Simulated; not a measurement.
# Defect states of B on the Al site in AlP, part 2 of 2

Where do the states of B on the Al site in AlP lie, and how far does G0W0 move them?

LDA, HSE06 and G0W0 in a supercell, plane waves, PAW. Known limits of the many-body steps: not at the basis limit.

So far. Step 3 (The perfect supercell: G0W0): The gap on the mesh goes from 1.44 eV to 2.10 eV, a correction of +0.66 eV. Between the two edge states, bare exchange in place of the xc potential would open the gap by 5.86 eV, and correlation takes back 5.20 eV. Step 4 (The perfect supercell: HSE06): The gap stands +0.82 eV against LDA.

The database entry behind the starting cell differs from later determinations by our own check (0.1 to 0.3 % short, probably kX units), so it need not match the best structure at ambient conditions.

## 7. The defect cell: G0W0, 2×2×2 mesh, 683 empty bands, screening to 85 eV, PAW set soft_1 files

This step: G0W0 on LDA, plane waves, PAW; PAW set soft_1.

The input, input.yaml:

```yaml
crystal:
  lattice:
    - [-5.451, 5.451, -5.451]
    - [5.451, 5.451, 5.451]
    - [5.451, -5.451, -5.451]
  atoms:
    - { symbol: B, position: [0.0, 0.0, 0.0] }
    - { symbol: Al, position: [0.246215088, 0.4894022418, 0.246215088] }
    - { symbol: Al, position: [0.5, 0.0, 0.5] }
    - { symbol: Al, position: [0.7568128462, 0.5105977582, 0.7568128462] }
    - { symbol: Al, position: [0.753784912, 0.2431871538, 0.0] }
    - { symbol: Al, position: [0.0, 0.753784912, 0.2431871538] }
    - { symbol: Al, position: [0.246215088, 0.246215088, 0.4894022418] }
    - { symbol: Al, position: [0.5105977582, 0.7568128462, 0.7568128462] }
    - { symbol: Al, position: [0.5, 0.5, 0.0] }
    - { symbol: Al, position: [0.753784912, 0.0, 0.2431871538] }
    - { symbol: Al, position: [0.0, 0.5, 0.5] }
    - { symbol: Al, position: [0.2431871538, 0.0, 0.753784912] }
    - { symbol: Al, position: [0.2431871538, 0.753784912, 0.0] }
    - { symbol: Al, position: [0.4894022418, 0.246215088, 0.246215088] }
    - { symbol: Al, position: [0.7568128462, 0.7568128462, 0.5105977582] }
    - { symbol: Al, position: [0.0, 0.2431871538, 0.753784912] }
    - { symbol: P, position: [0.0, 0.2182941186, 0.0] }
    - { symbol: P, position: [0.2485762289, 0.7445449251, 0.2485762289] }
    - { symbol: P, position: [0.5040313038, 0.2554550749, 0.5040313038] }
    - { symbol: P, position: [0.7817058814, 0.7817058814, 0.7817058814] }
    - { symbol: P, position: [0.7514237711, 0.4959686962, 0.0] }
    - { symbol: P, position: [0.0, 0.0, 0.2182941186] }
    - { symbol: P, position: [0.2554550749, 0.5040313038, 0.5040313038] }
    - { symbol: P, position: [0.4959686962, 0.0, 0.7514237711] }
    - { symbol: P, position: [0.4959686962, 0.7514237711, 0.0] }
    - { symbol: P, position: [0.7445449251, 0.2485762289, 0.2485762289] }
    - { symbol: P, position: [0.0, 0.7514237711, 0.4959686962] }
    - { symbol: P, position: [0.2485762289, 0.2485762289, 0.7445449251] }
    - { symbol: P, position: [0.2182941186, 0.0, 0.0] }
    - { symbol: P, position: [0.5040313038, 0.5040313038, 0.2554550749] }
    - { symbol: P, position: [0.7514237711, 0.0, 0.4959686962] }
    - { symbol: P, position: [0.0, 0.4959686962, 0.7514237711] }
kpoints:
  mp_grid: { grid: [2, 2, 2] }
hamiltonian:
  xc: lda
  pseudopotentials: { kind: paw, paw: { folder: soft_1 }, xc_functional: pbe }
scf:
  occupations: { method: fixed }
gw:
  n_empty_bands: 683
  ecut_chi: 85.0
  qp_bands: [v5, c5]
  screening: { model: contour_deformation }
```

Command:

```sh
dft run input.yaml --threads 8 --pin off --max-ram 17510MiB --backend cpu --events-out ev --progress --plain --runs-dir out
```

Numbers of over 12 decimals in the logs are rounded to 6 here.

The program printed:

```text
[...]
Crystal: 32 atoms, lattice volume = 647.871 Å³
Basis set: ecut = 420 eV, 12623 PW (Γ)
Bands: 96, of which v1, the nominal top of the filled ones, is band 64 counted from 1 (63 counted from 0)
Symmetry: 24 space group operations
[...]
k-points: 3 of 8
[...]
SCF iter   1: F=—  HF=-19481.427690 eV  |F-HF|=—  |Δ(HF+E_count)|=         —  Δρ=4.41e-2  dr2=1.64e1  ethr=3.10e-3  ⟨swp⟩=6.3  Hψ=1189  notcnv=0  defer=83
[...]
SCF iter   9: F=-19475.697268 eV  HF=-19475.697268 eV  |F-HF|=5.24e-9  |Δ(HF+E_count)|=   8.40e-9  Δρ=1.15e-6  dr2=1.33e-8  ethr=7.81e-11  ⟨swp⟩=24.3  Hψ=2331  notcnv=0
SCF 1 converged in 9 iterations: F = -19475.697268 eV  dr2 = 1.33e-8
[...]
G₀W₀ screening: q 1/3
[... further progress lines ...]
[...]
SCF converged after 9 iterations
Free energy (F): -19475.697268 eV
[...]
Internal energy: -19475.697268 eV  (E = F + TS)
E sigma→0 (E₀):  -19475.697268 eV
Fermi energy:    4.856296 eV
[...]
--- Band table (eV) ---
  k-point 0: bands = [... 60 lower, 4.1257, 4.8563, 4.8563, 4.8563, 6.2526, 6.2526, 6.2526, 6.9147, ... 28 higher]
  k-point 1: bands = [... 60 lower, 3.8722, 3.8940, 4.6429, 4.7385, 6.9151, 7.2021, 7.5153, 7.6158, ... 28 higher]
  k-point 2: bands = [... 60 lower, 4.1320, 4.1320, 4.1433, 4.1433, 6.7517, 7.3069, 7.3069, 7.3069, ... 28 higher]
[...]
0    60      4.1257   -15.6251     1.8407   -13.5400  0.7534     3.8806     3.8813  root
     0    61      4.1257   -15.6251     1.8407   -13.5400  0.7534     3.8806     3.8813  root
     0    62      4.8563   -15.7780     1.6036   -13.9898  0.7592     4.6713     4.6717  root
     0    63      4.8563   -15.7780     1.6036   -13.9898  0.7592     4.6713     4.6717  root
     0    64      4.8563   -15.7780     1.6036   -13.9898  0.7592     4.6713     4.6717  root
     0    65      6.2526    -5.4362    -3.5748    -9.4608  0.7866     6.7046     6.7024  root
     0    66      6.2526    -5.4362    -3.5748    -9.4608  0.7866     6.7046     6.7024  root
     0    67      6.2526    -5.4362    -3.5748    -9.4608  0.7866     6.7046     6.7024  root
     0    68      6.9147    -6.2329    -3.7280   -10.5222  0.7795     7.4796     7.4760  root
     0    69      7.1183    -6.3129    -3.6972   -10.6119  0.7826     7.7241     7.7201  root
     1    60      3.8702   -15.5681     1.9304   -13.3775  0.7513     3.6092     3.6101  root
     1    61      3.8722   -15.2107     1.8082   -13.1699  0.7531     3.6389     3.6396  root
     1    62      3.8940   -15.4538     1.8986   -13.2990  0.7518     3.6369     3.6378  root
     1    63      4.6429   -15.7877     1.6504   -13.9498  0.7581     4.4550     4.4554  root
[...]
2    65      6.7517    -6.9039    -3.6998   -11.1815  0.7772     7.3333     7.3296  root
     2    66      7.3069    -6.8546    -3.8035   -11.2899  0.7768     7.9435     7.9387  root
     2    67      7.3069    -6.8546    -3.8035   -11.2899  0.7768     7.9435     7.9387  root
     2    68      7.3069    -6.8546    -3.8035   -11.2899  0.7768     7.9435     7.9387  root
     2    69      7.5087    -6.7059    -3.8091   -11.1452  0.7791     8.1437     8.1389  root
```

The job ended after 2.4 min (8 threads of Arm Neoverse V2, shared host; peak memory 6 GiB).

Numbers from this step:

```
bands summed                                 : 747
RPA ε∞ on this mesh (eigenvalues)            : 8.573, 8.573, 8.573
plane waves in the screening matrix          : 1157
q-points in the mesh                         : 8
G0W0, highest filled to lowest empty level   : 2.031 eV
k of the highest filled level                : 0, 0, 0
k of the lowest empty level                  : 0, 0, 0
the same at the start                        : 1.396 eV
Z of the highest filled level                : 0.7592
Z of the lowest empty level                  : 0.7866
least direct G0W0 gap on the computed points : 2.031 eV
```

The gap on the mesh goes from 1.40 eV to 2.03 eV, a correction of +0.63 eV. Between the two edge states, bare exchange in place of the xc potential would open the gap by 5.81 eV, and correlation takes back 5.18 eV.

Limits: finite bands, cutoff and mesh. v1 is the top filled band, c1 the lowest empty one. Levels before and after the correction, in eV, zero at the valence-band top of each column:

|  | conduction bottom | valence top |
| --- | --- | --- |
| Kohn-Sham | 1.40 | 0.00 |
| G0W0 | 2.03 | 0.00 |

|  | level | occupation | energy (eV) |
| --- | --- | --- | --- |
| Kohn-Sham | Γ v5-v4 | 2 | -0.731 |
| Kohn-Sham | Γ v3-v1 | 2 | 0.000 |
| Kohn-Sham | Γ c1-c3 | 0 | 1.396 |
| Kohn-Sham | Γ c4 | 0 | 2.058 |
| Kohn-Sham | Γ c5 | 0 | 2.262 |
| G0W0 | Γ v5-v4 | 2 | -0.790 |
| G0W0 | Γ v3-v1 | 2 | 0.000 |
| G0W0 | Γ c1-c3 | 0 | 2.031 |
| G0W0 | Γ c4 | 0 | 2.804 |
| G0W0 | Γ c5 | 0 | 3.048 |

## 8. The defect cell: HSE06

This step: DFT, HSE06, plane waves, PAW; PAW set soft_1.

Edit input.yaml of step 7 so:

```diff
@@ -41,10 +41,8 @@
 hamiltonian:
-  xc: lda
-  pseudopotentials: { kind: paw, paw: { folder: soft_1 }, xc_functional: pbe }
+  xc: hse06
+  pseudopotentials: { kind: paw, paw: { folder: soft_1 } }
 scf:
   occupations: { method: fixed }
-gw:
-  n_empty_bands: 683
-  ecut_chi: 85.0
-  qp_bands: [v5, c5]
-  screening: { model: contour_deformation }
+  n_extra_bands: 7
+output:
+  eigenvalues: true
```

The program printed:

```text
[...]
Crystal: 32 atoms, lattice volume = 647.871 Å³
Basis set: ecut = 420 eV, 12623 PW (Γ)
Bands: 71, of which v1, the nominal top of the filled ones, is band 64 counted from 1 (63 counted from 0)
Symmetry: 24 space group operations
[...]
k-points: 3 of 8
[...]
SCF iter   1: F=—  HF=-20331.566971 eV  |F-HF|=—  |Δ(HF+E_count)|=         —  Δρ=4.36e-2  dr2=1.60e1  ethr=1.00e-1  ⟨swp⟩=4.7  Hψ=872  notcnv=0
[...]
SCF iter   7: F=-20327.786479 eV  HF=-20327.786640 eV  |F-HF|=1.62e-4  |Δ(HF+E_count)|=   1.03e-4  Δρ=1.07e-4  dr2=2.22e-4  ethr=6.30e-7  ⟨swp⟩=5.3  Hψ=713  notcnv=0  defer=1
SCF 1 stopped early in 7 iterations: F = -20327.786479 eV  dr2 = 2.22e-4
[...]
Frozen-core exchange: fock
SCF iter   1: F=—  HF=-20343.469208 eV  |F-HF|=—  |Δ(HF+E_count)|=         —  Δρ=2.71e-3  dr2=4.18e-2  ethr=1.73e-6  ⟨swp⟩=9.0  Hψ=1336  notcnv=0
[...]
SCF iter   6: F=-20343.499272 eV  HF=-20343.499281 eV  |F-HF|=8.83e-6  |Δ(HF+E_count)|=   5.13e-5  Δρ=2.19e-5  dr2=1.45e-5  ethr=1.89e-8  ⟨swp⟩=4.7  Hψ=764  notcnv=0
SCF 2 stopped early in 6 iterations: F = -20343.499272 eV  dr2 = 1.45e-5
[...]
hybrid outer 1: dexx = +6.165e-2 eV, tail = 5.75e-5 eV
[...]
Frozen-core exchange: fock
SCF iter   1: F=—  HF=-20343.498888 eV  |F-HF|=—  |Δ(HF+E_count)|=         —  Δρ=1.58e-5  dr2=3.91e-6  ethr=2.24e-7  ⟨swp⟩=3.7  Hψ=484  notcnv=0
[...]
SCF iter   4: F=-20343.498890 eV  HF=-20343.498890 eV  |F-HF|=4.29e-9  |Δ(HF+E_count)|=   9.52e-8  Δρ=7.07e-7  dr2=1.79e-8  ethr=1.44e-10  ⟨swp⟩=3.7  Hψ=625  notcnv=0
SCF 3 converged in 4 iterations: F = -20343.498890 eV  dr2 = 1.79e-8
[...]
Free energy (F): -20343.498890 eV
Frozen-core exchange: fock
[...]
Internal energy: -20343.498890 eV  (E = F + TS)
E sigma→0 (E₀):  -20343.498890 eV
Fermi energy:    4.572095 eV
[...]
--- Band table (eV) ---
  k-point 0: bands = [... 60 lower, 3.7750, 4.5721, 4.5721, 4.5721, 6.7811, 6.7811, 6.7811, 7.5021, ... 3 higher]
  k-point 1: bands = [... 60 lower, 3.5350, 3.5414, 4.3453, 4.4380, 7.4986, 7.7923, 8.1186, 8.2223, ... 3 higher]
  k-point 2: bands = [... 60 lower, 3.7722, 3.7722, 3.7891, 3.7891, 7.3489, 7.9545, 7.9545, 7.9545, ... 3 higher]
```

Wall time 30 s (8 threads); peak memory 5.7 GiB.

This step gave:

- highest filled to lowest empty level: 2.209 eV
- highest filled level at: k = Γ
- lowest empty level at: k = Γ
- least direct gap: 2.209 eV
- exact-exchange fraction: 0.25

The gap stands +0.81 eV against LDA.

## 9. Levels and corrections

Bands near the gap of the defect cell: share of density within 3 Å of the centre, width over the mesh, and mean G0W0 correction less that of v1. Within a degenerate set only the sum of the shares has meaning.

| band | share near centre | LDA width (eV) | mean correction (eV) | Z |
| --- | --- | --- | --- | --- |
| v5 | 0.21 | 0.26 | −0.04 | 0.75 |
| v4 | 0.23 | 0.26 | −0.03 | 0.75 |
| v3 | 0.19 | 0.96 | −0.02 | 0.75 |
| v2 | 0.28 | 0.71 | +0.004 | 0.76 |
| v1 | 0.14 | 0.71 | +0.00 | 0.76 |
| c1 | 0.25 | 0.66 | +0.73 | 0.78 |
| c2 | 0.11 | 1.05 | +0.74 | 0.78 |
| c3 | 0.18 | 1.26 | +0.75 | 0.78 |
| c4 | 0.21 | 0.70 | +0.79 | 0.78 |
| c5 | 0.14 | 0.55 | +0.79 | 0.78 |

| level | gap, perfect (eV) | highest filled to lowest empty, defect cell (eV) |
| --- | --- | --- |
| LDA | 1.44 | 1.40 |
| HSE06 | 2.26 | 2.21 |
| G0W0 | 2.10 | 2.03 |

## 10. Outcome

- LDA, defect cell: 1.40 eV
- HSE06, defect cell: 2.21 eV
- G0W0, defect cell: 2.03 eV
- G0W0, perfect cell: 2.10 eV
- supercell: 32 atoms, 2×2×2 mesh
- known limits: not at the basis limit

No band shown gathers strongly near the centre, so the defect puts no clear level into the gap. G0W0 opens the host gap by +0.66 eV and the separation of highest filled and lowest empty level in the defect cell by +0.63 eV. Levels are vertical, at one geometry; charge transition levels would need relaxation in each state.

[Paths, hosts, dates, memory and timing lines, banners, echoed tables and standing remarks are left out of the program output.]

[Logs are printed without paths, hosts, clocks, repeated set-up lines and the standing remarks that a program may print on its own settings, such as how far it seeks lower states.]

[Runs of the session that timed out or met a known fault of the program may be left out.]

[Cells called generated may have been cut or substituted from an entry of the Crystallography Open Database or the Materials Project.]

[Hosts, paths, dates, database ids (printed as entryN), source tags and the programs' standing remarks are cut or masked in the printed files.]
